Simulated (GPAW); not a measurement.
# Cost against accuracy in the optics of CdTe, part 2 of 2

How far do the settings move the optical read-outs of CdTe? The cell comes from an older database entry, whose edges can differ from later determinations, mostly by under a per cent.

GPAW 26.7.0; DFT, PBE, plane-wave PAW (GPAW data sets), scalar-relativistic, RPA, optical limit.

So far, electronic dielectric constant ε∞, mean over x, y and z (by symmetry where fewer were run): step 3 (dielectric function, RPA) 8.17.

The database entry behind the starting cell differs from later determinations by our own check (an axis about 1.1 % short against later determinations), so it need not match the best structure at ambient conditions.

### 7. Scissors of 1 eV

The input, df.py:

```python
from gpaw.response.df import DielectricFunction

df = DielectricFunction('full.gpw', frequencies={'type': 'nonlinear', 'domega0': 0.03, 'omega2': 8},
                        ecut=70,
                        eta=0.12,
                        nbands=46,
                        eshift=1,
                        txt='df.txt')
for direction in ['x']:
    df.get_dielectric_function(xc='RPA', direction=direction, filename=f'df_{direction}.csv')
```

On the command line:

```bash
OMP_NUM_THREADS=1 python df.py
```

Numbers of over 12 decimals in the logs are rounded to 6 here.

What it wrote:

```text
Using integrator: PointIntegrator
NonLinearFrequencyDescriptor(from 0.000 to 47.253 eV, 458 points)
Nonperiodic BCs:  [False False False]
Using integrator: PointIntegrator
NonLinearFrequencyDescriptor(from 0.000 to 47.253 eV, 458 points)
Nonperiodic BCs:  [False False False]

Calculating chi0 body with:
    Ground state adapter containing:
    Number of spins: 1
    Number of kpoints: 1331
    Number of irreducible kpoints: 56
    Number of completely occupied states: 9
    Number of partially occupied states: 9

    Linear response parametrization:
    q_c: [0.0, 0.0, 0.0]
[...]
Calculating chi0 optical extensions with:
    Ground state adapter containing:
    Number of spins: 1
    Number of kpoints: 1331
    Number of irreducible kpoints: 56
    Number of completely occupied states: 9
    Number of partially occupied states: 9

    Linear response parametrization:
    Number of frequency points: 458
    Planewave cutoff: 70.0
    Number of bands: 46
    Number of planewaves: 89
    Broadening (eta): 0.12
Integrating chi0 head and wings.

Symmetries of q_c:
    Direct symmetries (Uq -> q): 24
    Indirect symmetries (TUq -> q): 24
In total 48 allowed symmetries.

56 groups of equivalent kpoints. 95.792637% reduction.

Integral kind: spectral function wings
```

Elapsed: 16 s, on 1 thread of Arm Neoverse V1, shared host; peak memory 0.4 GiB.

This step gave:

- electronic dielectric constant ε∞, mean over x, y and z (by symmetry where fewer were run): 6.567
- main peak of Im epsilon, first axis: 5.598 eV

The Im ε has structure finer than the step of the table below, so its rows give means over 0.5 eV, whole bins alone (the curve runs from 0 to 14.0 eV). Peaks (eV: height): base run 2.66: 8.06, 3.22: 8.83, 4.61: 12.6, 5.08: 10.6, 6.33: 6.66; scissors of 1 eV 3.68: 8.07, 4.24: 8.85, 5.61: 12.7, 6.07: 10.8, 7.32: 6.75.

The runs together. Table of Im ε by photon energy; means over each step:

```tsv
photon energy (eV)	base run	scissors of 1 eV
0.5	0.360	0.0406
1.0	1.27	0.105
1.5	1.89	0.422
2.0	2.49	1.30
2.5	5.25	1.92
3.0	6.56	2.52
3.5	6.43	5.28
4.0	6.90	6.60
4.5	10.6	6.47
5.0	9.71	6.96
5.5	5.41	10.6
6.0	6.09	9.79
6.5	5.52	5.47
7.0	3.71	6.14
7.5	3.13	5.60
8.0	2.32	3.76
8.5	1.86	3.18
9.0	1.52	2.37
9.5	1.24	1.89
10.0	1.26	1.55
10.5	0.932	1.26
11.0	0.932	1.28
11.5	0.901	0.951
12.0	0.783	0.950
12.5	0.650	0.920
13.0	0.704	0.799
13.5	0.703	0.664
```

ε∞ goes from 8.17 to 6.57, at about the same cost with the bands' step included (this step alone took 16 s, against 16 s).

### 8. Scissors of 1.5 eV

df.py: that of step 7 with these lines changed.

```diff
@@ -6,3 +6,3 @@
                         nbands=46,
-                        eshift=1,
+                        eshift=1.5,
                         txt='df.txt')
```

On the command line:

```bash
OMP_NUM_THREADS=1 python df.py
```

What it wrote:

```text
Using integrator: PointIntegrator
NonLinearFrequencyDescriptor(from 0.000 to 47.253 eV, 458 points)
Nonperiodic BCs:  [False False False]
Using integrator: PointIntegrator
NonLinearFrequencyDescriptor(from 0.000 to 47.253 eV, 458 points)
Nonperiodic BCs:  [False False False]

Calculating chi0 body with:
    Ground state adapter containing:
    Number of spins: 1
    Number of kpoints: 1331
    Number of irreducible kpoints: 56
    Number of completely occupied states: 9
    Number of partially occupied states: 9

    Linear response parametrization:
    q_c: [0.0, 0.0, 0.0]
[...]
Calculating chi0 optical extensions with:
    Ground state adapter containing:
    Number of spins: 1
    Number of kpoints: 1331
    Number of irreducible kpoints: 56
    Number of completely occupied states: 9
    Number of partially occupied states: 9

    Linear response parametrization:
    Number of frequency points: 458
    Planewave cutoff: 70.0
    Number of bands: 46
    Number of planewaves: 89
    Broadening (eta): 0.12
Integrating chi0 head and wings.

Symmetries of q_c:
    Direct symmetries (Uq -> q): 24
    Indirect symmetries (TUq -> q): 24
In total 48 allowed symmetries.

56 groups of equivalent kpoints. 95.792637% reduction.

Integral kind: spectral function wings
```

Elapsed: 16 s, on 1 thread; peak memory 0.4 GiB.

This step gave:

```
electronic dielectric constant ε∞, mean over x, y and z (by symmetry where fewer were run) : 6.057
main peak of Im epsilon, first axis                                                        : 6.096 eV
```

The Im ε has structure finer than the step of the table below, so its rows give means over 0.25 eV, whole bins alone (the curve runs from 0 to 14.0 eV). Peaks (eV: height): base run 2.663: 8.06, 3.220: 8.83, 4.607: 12.6, 5.077: 10.6, 6.334: 6.66; scissors of 1.5 eV 4.156: 8.09, 4.746: 8.86, 6.073: 12.7, 6.548: 10.8, 7.847: 6.73.

The runs together. The Im ε by photon energy; means over each step:

```tsv
photon energy (eV)	base run	scissors of 1.5 eV
0.25	0.0910	0.0124
0.50	0.280	0.0255
0.75	1.24	0.0402
1.00	1.32	0.0580
1.25	0.784	0.0811
1.50	2.26	0.115
1.75	1.90	0.177
2.00	2.55	0.350
2.25	3.26	1.30
2.50	5.03	1.37
2.75	6.71	0.832
3.00	6.03	2.28
3.25	8.10	1.95
3.50	5.92	2.58
3.75	6.22	3.31
4.00	7.03	5.08
4.25	7.54	6.75
4.50	11.2	6.11
4.75	11.0	8.13
5.00	10.0	6.00
5.25	7.61	6.29
5.50	4.80	7.09
5.75	6.00	7.62
6.00	5.93	11.3
6.25	6.32	11.1
6.50	5.62	10.1
6.75	4.07	7.74
7.00	3.74	4.88
7.25	3.55	6.06
7.50	3.26	6.01
7.75	2.38	6.41
8.00	2.39	5.72
8.25	2.11	4.17
8.50	1.85	3.80
8.75	1.66	3.63
9.00	1.53	3.34
9.25	1.35	2.45
9.50	1.20	2.45
9.75	1.31	2.16
10.00	1.29	1.90
10.25	1.02	1.71
10.50	0.921	1.57
10.75	0.905	1.39
11.00	0.951	1.23
11.25	0.896	1.34
11.50	0.891	1.33
11.75	0.912	1.04
12.00	0.776	0.949
12.25	0.693	0.933
12.50	0.645	0.975
12.75	0.650	0.922
13.00	0.711	0.919
13.25	0.722	0.939
13.50	0.716	0.800
13.75	0.635	0.713
```

ε∞ goes from 8.17 to 6.06, at about the same cost with the bands' step included (this step alone took 16 s, against 16 s).

### 9. The ladder

Times include the step that made the bands; memory is that of the last step alone.

Times are for 1 thread of Arm Neoverse V1, shared host. The series side by side:

```tsv
no.	run	electronic dielectric constant ε∞, mean over x, y and z (by symmetry where fewer were run)	time	memory (GiB)
1	dielectric function, RPA	8.175	2.5 min	0.4
2	scissors of 0.25 eV	7.654	2.5 min	0.4
3	scissors of 0.5 eV	7.231	2.5 min	0.4
4	scissors of 0.75 eV	6.875	2.5 min	0.4
5	scissors of 1 eV	6.567	2.5 min	0.4
6	scissors of 1.5 eV	6.057	2.5 min	0.4
```

### 10. Summary of results

| Item | Value |
| --- | --- |
| electronic dielectric constant ε∞, mean over x, y and z (by symmetry where fewer were run) (RPA) | 8.17 |

ε∞ moves most in “scissors of 1.5 eV” (-26 %), “scissors of 1 eV” (-20 %) and “scissors of 0.75 eV” (-16 %). On the mesh the gap is 0.87 eV and the least direct gap 0.87 eV. Across the runs of step 9 the electronic dielectric constant ε∞, mean over x, y and z (by symmetry where fewer were run) runs from 6.06 (scissors of 1.5 eV) to 8.17 (dielectric function, RPA). Excitons and phonon-assisted transitions are missing; PBE gaps are as a rule too small, which pulls the onset down and ε∞ up. Spin-orbit coupling is left out although heavy atoms are present. In this version of GPAW the matrix elements of the optical limit are incomplete, which can lower ε − 1 by up to a tenth where first-row anions or d states rule, and shift it by more in d metals. In the base run the sum runs over mesh points 0.15 Å⁻¹ apart with no interpolation, so peaks are partly noise of the mesh; over so small a direct gap single mesh points weigh heavily, so ε∞, n and their changes from run to run can be far off.

[Machine, clock and banner lines and Python warnings are left out of the logs.]

[Logs are printed without paths, hosts, clocks, repeated set-up lines and the standing remarks that a program may print on its own settings, such as how far it seeks lower states.]

[Hosts, paths, dates, database ids (printed as entryN), source tags and the programs' standing remarks are cut or masked in the printed files.]
